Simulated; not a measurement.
# EuCuAs: which magnetic order is lowest, part 2 of 2

A self-consistent run ends on one state, which hangs on the start. Several orders of EuCuAs are therefore started and their energies compared.

Plane-wave spin-polarised DFT; first run at PBEsol with U = 6 eV on Eu f; each input names its own settings.

So far, largest site moment (μB): step 2 (start 1: ferro ++) 6.90; step 3 (start 2: antiferro +−) 6.91.

### Step 4. Run 3 (antiferro q=(0,1/2,0) +−+−)

Level of this step: PBEsol with U = 6 eV on Eu f; plane-wave spin-polarised DFT, collinear, default PAW files, self-consistent single point.

Wavevectors q are in fractions of the reciprocal vectors of the first cell as typed.

The cell is doubled to 12 atoms to hold this order.

Input file input.yaml:

```yaml
crystal:
  lattice:
    - [4.1987926088, 0.0, 0.0]
    - [-4.1987926088, 7.2725221288, 0.0]
    - [0.0, 0.0, 8.33399635]
  atoms:
    - { symbol: Eu, position: [0.0, 0.0, 0.5], spin: 7.0 }
    - { symbol: Eu, position: [0.0, 0.5, 0.5], spin: -7.0 }
    - { symbol: Eu, position: [0.0, 0.0, 0.0], spin: 7.0 }
    - { symbol: Eu, position: [0.0, 0.5, 0.0], spin: -7.0 }
    - { symbol: Cu, position: [0.66666667, 0.166666665, 0.25] }
    - { symbol: Cu, position: [0.66666667, 0.666666665, 0.25] }
    - { symbol: Cu, position: [0.33333333, 0.333333335, 0.75] }
    - { symbol: Cu, position: [0.33333333, 0.833333335, 0.75] }
    - { symbol: As, position: [0.33333333, 0.333333335, 0.25] }
    - { symbol: As, position: [0.33333333, 0.833333335, 0.25] }
    - { symbol: As, position: [0.66666667, 0.166666665, 0.75] }
    - { symbol: As, position: [0.66666667, 0.666666665, 0.75] }
magnetization:
  spin_polarized: true
kpoints:
  mp_grid: { grid: [10, 5, 4] }
hamiltonian:
  xc: pbesol
  hubbard: { sites: [{ species: Eu, l: f, u_eff: 6.0 }] }
scf:
  occupations: { method: fermi_dirac, width: 0.1 }
checkpoint:
  write: ground.run
  compress: false
  write_wavefunctions: false
  write_every: 100000
```

On the command line:

```console
> dft run input.yaml --threads 8 --pin off --max-ram 15360MiB --backend cpu --events-out ev --progress --plain --runs-dir out
```

Numbers of over 12 decimals in the logs are rounded to 6 here.

The log of the run:

```text
[...]
Crystal: 12 atoms, lattice volume = 254.485 Å³
Basis set: ecut = 420 eV, 4925 PW (Γ)
Bands: 140, of which v1, the nominal top of the filled ones, is band 102 counted from 1 (101 counted from 0)
Symmetry: 8 space group operations
[...]
k-points: 54 of 200
[...]
Free energy (F): -80273.957575 eV
[...]
Internal energy: -80273.904591 eV  (E = F + TS)
E sigma→0 (E₀):  -80273.931083 eV
Entropy (-TS):   -0.052985 eV (-4.415 meV/atom)
Fermi energy:    12.724868 eV
[...]
Occupation matrices written to <dir>
[key lines of the parts left out:]
SCF converged after 20 iterations (10 of them in the search for the orbital order of the open f shells)
Magnetization: -0.0000 μB (102.0000 up, 102.0000 down)
```

Run time: 2.2 min. Hardware: 8 threads of Intel Xeon Platinum 8259CL at 2.50GHz (Skylake/Cascade Lake), shared host; peak memory 3.8 GiB; 17 min of CPU time.

Site moment by atom:

```tsv
atom	site moment (μB)
Eu1	6.90
Eu2	-6.90
Eu3	6.90
Eu4	-6.90
Cu5	0.00
Cu6	0.00
Cu7	0.00
Cu8	0.00
As9	0.01
As10	-0.01
As11	-0.01
As12	0.01
```

The run ends antiferromagnetic, with moments up to 6.90 μB, 1.85 meV an atom above the first run in free energy.

### Step 5. Order 4, typed as antiferro q=(0,1/2,1/2) +−+−

This order needs a doubled cell of 12 atoms.

This run holds the same structure in another cell (c 8.334 → 9.332 Å, α 90.0 → 63.3°, β 90.0 → 103.0°).

input.yaml, the sections that differ from step 4:

```yaml
crystal:
  lattice:
    - [4.1987926088, 0.0, 0.0]
    - [-4.1987926088, 7.2725221288, 0.0]
    - [-2.0993963044, 3.6362610644, 8.33399635]
  atoms:
    - { symbol: Eu, position: [0.0, 0.75, 0.5], spin: 7.0 }
    - { symbol: Eu, position: [0.0, 0.25, 0.5], spin: -7.0 }
    - { symbol: Eu, position: [0.0, 0.0, 0.0], spin: 7.0 }
    - { symbol: Eu, position: [0.0, 0.5, 0.0], spin: -7.0 }
    - { symbol: Cu, position: [0.66666667, 0.041666665, 0.25] }
    - { symbol: Cu, position: [0.66666667, 0.541666665, 0.25] }
    - { symbol: Cu, position: [0.33333333, 0.958333335, 0.75] }
    - { symbol: Cu, position: [0.33333333, 0.458333335, 0.75] }
    - { symbol: As, position: [0.33333333, 0.208333335, 0.25] }
    - { symbol: As, position: [0.33333333, 0.708333335, 0.25] }
    - { symbol: As, position: [0.66666667, 0.791666665, 0.75] }
    - { symbol: As, position: [0.66666667, 0.291666665, 0.75] }
kpoints:
  mp_grid: { grid: [9, 9, 9] }
# magnetization, hamiltonian, scf, checkpoint: as in step 4
```

The log of the run:

```text
Eu: projections on atomic orbitals take those of the free atom [Kr 4d10] 4f7 5s2 5p6 5d0 6s2, of charge +0.00 (hamiltonian.pseudopotentials.projection_atoms); the dataset's partial waves leave at most 1.0e-3 of an orbital's norm unspanned inside its sphere
Cu: projections on atomic orbitals take those of the free atom [Ne] 3s2 3p6 3d10 4s1, of charge +0.00 (hamiltonian.pseudopotentials.projection_atoms); the dataset's partial waves leave at most 2.0e-6 of an orbital's norm unspanned inside its sphere
[...]
Mixer restart at iter 2: flushing history
SCF iter   3: F=—  HF=-80273.954479 eV  |F-HF|=—  |Δ(HF+E_count)|=   1.97e-3  Δρ=3.10e-4 (↑3.10e-4 ↓3.10e-4)  dr2=6.59e-4  dr2_m=8.72e-6  M=-0.000 μB ∫|m|=28.462 μB  β_m=0.28  ethr=3.14e-7  ⟨swp⟩=2.2  Hψ=70151  notcnv=0
SCF iter   4: F=—  HF=-80273.954273 eV  |F-HF|=—  |Δ(HF+E_count)|=   2.06e-4  Δρ=1.28e-4 (↑1.28e-4 ↓1.28e-4)  dr2=3.81e-4  dr2_m=1.17e-6  M=-0.000 μB ∫|m|=28.462 μB  β_m=0.36  ethr=3.14e-7  ⟨swp⟩=2.0  Hψ=57986  notcnv=0
Error: SIGTERM received: cancelled by the caller after 4 completed SCF iterations
```

Wall time 4.9 min (8 threads); peak memory 7.9 GiB.

The run was cut off at its time limit.

The program's message: “Error: SIGTERM received: cancelled by the caller after 4 completed SCF iterations”

### Step 6. Run 5 (antiferro q=(0,1/2,0) +−−+)

A self-consistent run from these starting moments shows which magnetic state they lead to.

This order needs a doubled cell of 12 atoms.

input.yaml, the sections that differ from step 5:

```yaml
crystal:
  lattice:
    - [4.1987926088, 0.0, 0.0]
    - [-4.1987926088, 7.2725221288, 0.0]
    - [0.0, 0.0, 8.33399635]
  atoms:
    - { symbol: Eu, position: [0.0, 0.0, 0.5], spin: 7.0 }
    - { symbol: Eu, position: [0.0, 0.5, 0.5], spin: -7.0 }
    - { symbol: Eu, position: [0.0, 0.0, 0.0], spin: -7.0 }
    - { symbol: Eu, position: [0.0, 0.5, 0.0], spin: 7.0 }
    - { symbol: Cu, position: [0.66666667, 0.166666665, 0.25] }
    - { symbol: Cu, position: [0.66666667, 0.666666665, 0.25] }
    - { symbol: Cu, position: [0.33333333, 0.333333335, 0.75] }
    - { symbol: Cu, position: [0.33333333, 0.833333335, 0.75] }
    - { symbol: As, position: [0.33333333, 0.333333335, 0.25] }
    - { symbol: As, position: [0.33333333, 0.833333335, 0.25] }
    - { symbol: As, position: [0.66666667, 0.166666665, 0.75] }
    - { symbol: As, position: [0.66666667, 0.666666665, 0.75] }
kpoints:
  mp_grid: { grid: [10, 5, 4] }
# magnetization, hamiltonian, scf, checkpoint: as in step 5
```

The log of the run:

```text
[...]
Crystal: 12 atoms, lattice volume = 254.485 Å³
Basis set: ecut = 420 eV, 4925 PW (Γ)
Bands: 140, of which v1, the nominal top of the filled ones, is band 102 counted from 1 (101 counted from 0)
Symmetry: 8 space group operations
[...]
k-points: 54 of 200
[...]
Free energy (F): -80273.953856 eV
[...]
Internal energy: -80273.901216 eV  (E = F + TS)
E sigma→0 (E₀):  -80273.927536 eV
Entropy (-TS):   -0.052640 eV (-4.387 meV/atom)
Fermi energy:    12.724972 eV
[...]
Occupation matrices written to <dir>
[key lines of the parts left out:]
SCF converged after 17 iterations (10 of them in the search for the orbital order of the open f shells)
Magnetization: -0.0000 μB (102.0000 up, 102.0000 down)
```

Run time: 2 min. Hardware: 8 threads; peak memory 3.8 GiB; 14 min of CPU time.

The run ends antiferromagnetic, with moments up to 6.90 μB, 2.16 meV an atom above the first run in free energy.

### Step 7. Order 6, typed as antiferro q=(0,0,1/2) +−+−

This order needs a doubled cell of 12 atoms.

This run holds the same structure in another cell (b 8.398 → 4.199 Å, c 8.334 → 16.668 Å).

input.yaml, the sections that differ from step 6:

```yaml
crystal:
  lattice:
    - [4.1987926088, 0.0, 0.0]
    - [-2.0993963044, 3.6362610644, 0.0]
    - [0.0, 0.0, 16.6679927]
  atoms:
    - { symbol: Eu, position: [0.0, 0.0, 0.25], spin: 7.0 }
    - { symbol: Eu, position: [0.0, 0.0, 0.75], spin: -7.0 }
    - { symbol: Eu, position: [0.0, 0.0, 0.0], spin: 7.0 }
    - { symbol: Eu, position: [0.0, 0.0, 0.5], spin: -7.0 }
    - { symbol: Cu, position: [0.66666667, 0.33333333, 0.125] }
    - { symbol: Cu, position: [0.66666667, 0.33333333, 0.625] }
    - { symbol: Cu, position: [0.33333333, 0.66666667, 0.375] }
    - { symbol: Cu, position: [0.33333333, 0.66666667, 0.875] }
    - { symbol: As, position: [0.33333333, 0.66666667, 0.125] }
    - { symbol: As, position: [0.33333333, 0.66666667, 0.625] }
    - { symbol: As, position: [0.66666667, 0.33333333, 0.375] }
    - { symbol: As, position: [0.66666667, 0.33333333, 0.875] }
kpoints:
  mp_grid: { grid: [10, 10, 2] }
# magnetization, hamiltonian, scf, checkpoint: as in step 6
```

The log of the run:

```text
[...]
Crystal: 12 atoms, lattice volume = 254.485 Å³
Basis set: ecut = 420 eV, 4909 PW (Γ)
Bands: 140, of which v1, the nominal top of the filled ones, is band 102 counted from 1 (101 counted from 0)
Symmetry: 12 space group operations
[...]
k-points: 28 of 200 (time reversal used)
[...]
Free energy (F): -80273.973536 eV
[...]
Internal energy: -80273.918255 eV  (E = F + TS)
E sigma→0 (E₀):  -80273.945895 eV
Entropy (-TS):   -0.055282 eV (-4.607 meV/atom)
Fermi energy:    12.689010 eV
[...]
Occupation matrices written to <dir>
[key lines of the parts left out:]
SCF converged after 23 iterations (11 of them in the search for the orbital order of the open f shells)
Magnetization: 0.0000 μB (102.0000 up, 102.0000 down)
```

Run time: 85 s. Hardware: 8 threads; peak memory 3.1 GiB; 11 min of CPU time.

The run ends antiferromagnetic, with moments up to 6.91 μB, 0.524 meV an atom above the first run in free energy.

### Step 8. Ranking

Lowest of the starts tried; no proof of the ground state. Ranking, by row:

```tsv
typed order	final state	order kept	energy over the lowest (meV an atom)	energy (meV a magnetic atom)	largest moment (μB)	net moment (μB a cell)	atoms
ferro ++	ferromagnetic	yes	0	0	6.902	14.05	6
antiferro q=(0,0,1/2) +-+-	antiferromagnetic	yes	0.524	1.573	6.906	0	12
antiferro +-	antiferromagnetic	yes	1.087	3.261	6.908	0	6
antiferro q=(0,1/2,0) +-+-	antiferromagnetic	yes	1.855	5.564	6.901	0	12
antiferro q=(0,1/2,0) +--+	antiferromagnetic	yes	2.164	6.493	6.899	0	12
```

### Step 9. Do the couplings give these energies?

Couplings from a run on the lowest state (constrained moments), the nearest shells, then any above a tenth of the largest J:

```tsv
pair	distance (Å)	mean J (meV)	range within the shell (meV)
Eu–Eu	4.17	0.361	0
Eu–Eu	4.20	0.547	0
Eu–Eu	5.92	0.00416	0
Eu–Eu	7.27	-0.0178	0
Eu–Eu	8.33	0.0205	0
Eu–Eu	8.38	0.0614	0
Eu–Eu	8.40	0.0370	0
Eu–Eu	9.33	0.00158	0
```

With E = −Σ J e·e over ordered pairs, summed pair by pair out to 11.83 Å, the orders cost (meV a magnetic atom):

```tsv
typed order	self-consistent	from the couplings
ferro ++	0.0	0.0
antiferro q=(0,0,1/2) +-+-	1.6	1.5
antiferro +-	3.3	3.1
antiferro q=(0,1/2,0) +-+-	5.6	5.3
antiferro q=(0,1/2,0) +--+	6.5	6.4
```

### Step 10. What came out

```json
{
 "lowest state found": "ferromagnetic (typed ferro ++)",
 "largest site moment in that state": "6.90 μB",
 "net moment a cell in that state": "14.1 μB",
 "next state": "antiferromagnetic, 1.57 meV a magnetic atom higher"
}
```

**Reading.** Of the runs that finished, the ferromagnetic state from the start «ferro ++» lies lowest, with moments up to 6.90 μB, 1.6 meV a magnetic atom below the next, an antiferromagnetic state. The two lowest states lie so close that the mesh, the functional or spin–orbit coupling could swap them. The moments on Eu change by no more than 1 % between the orders, so they keep their size. The couplings rank the orders as the self-consistent runs do; the largest miss is 0.244 meV, on an order at 5.56 meV. Not in the ranking, since the run did not finish: «antiferro q=(0,1/2,1/2) +−+−». These are free energies at a smearing of 0.1 eV; extrapolated to zero width the step to the next state is 1.30 meV a magnetic atom.

What this leaves open: Only free energies at a smearing of 0.1 eV are compared; with states at the Fermi level the differences shift at zero width. Only 5 distinct collinear end states were compared; further patterns, canted and longer-period orders are not in the ranking. Computed site moments are spin alone, inside a sphere; measured ones hold the orbital part as well. The cell is a computed entry of a database, at its computed volume; whether it is the phase that this substance takes at low temperature was not checked, so the results belong to this structure alone. The 4f shell is half filled, so it carries no orbital moment to first order.

Computed beside measured:

| quantity | measured | PBEsol with U = 6 eV on Eu f |
| --- | --- | --- |
| moment (Eu) (μB) | 6.95 | 6.90 (-0.7 %) |

Measured values from pmc:10273232 (2023).

How well it matches: The moment is off by -0.7 %. No cell relaxation is part of this session.

[Logs and program files are shortened in this print: banners, set-up blocks, solver, clock and traceback lines can be left out without a mark of their own.]

[Logs are printed without paths, hosts, clocks, repeated set-up lines and the standing remarks that a program may print on its own settings, such as how far it seeks lower states.]

[Hosts, paths, dates, database ids (printed as entryN), source tags and the programs' standing remarks are cut or masked in the printed files.]

[Where a cell is said to come from a database of computed structures, the database is the Materials Project.]
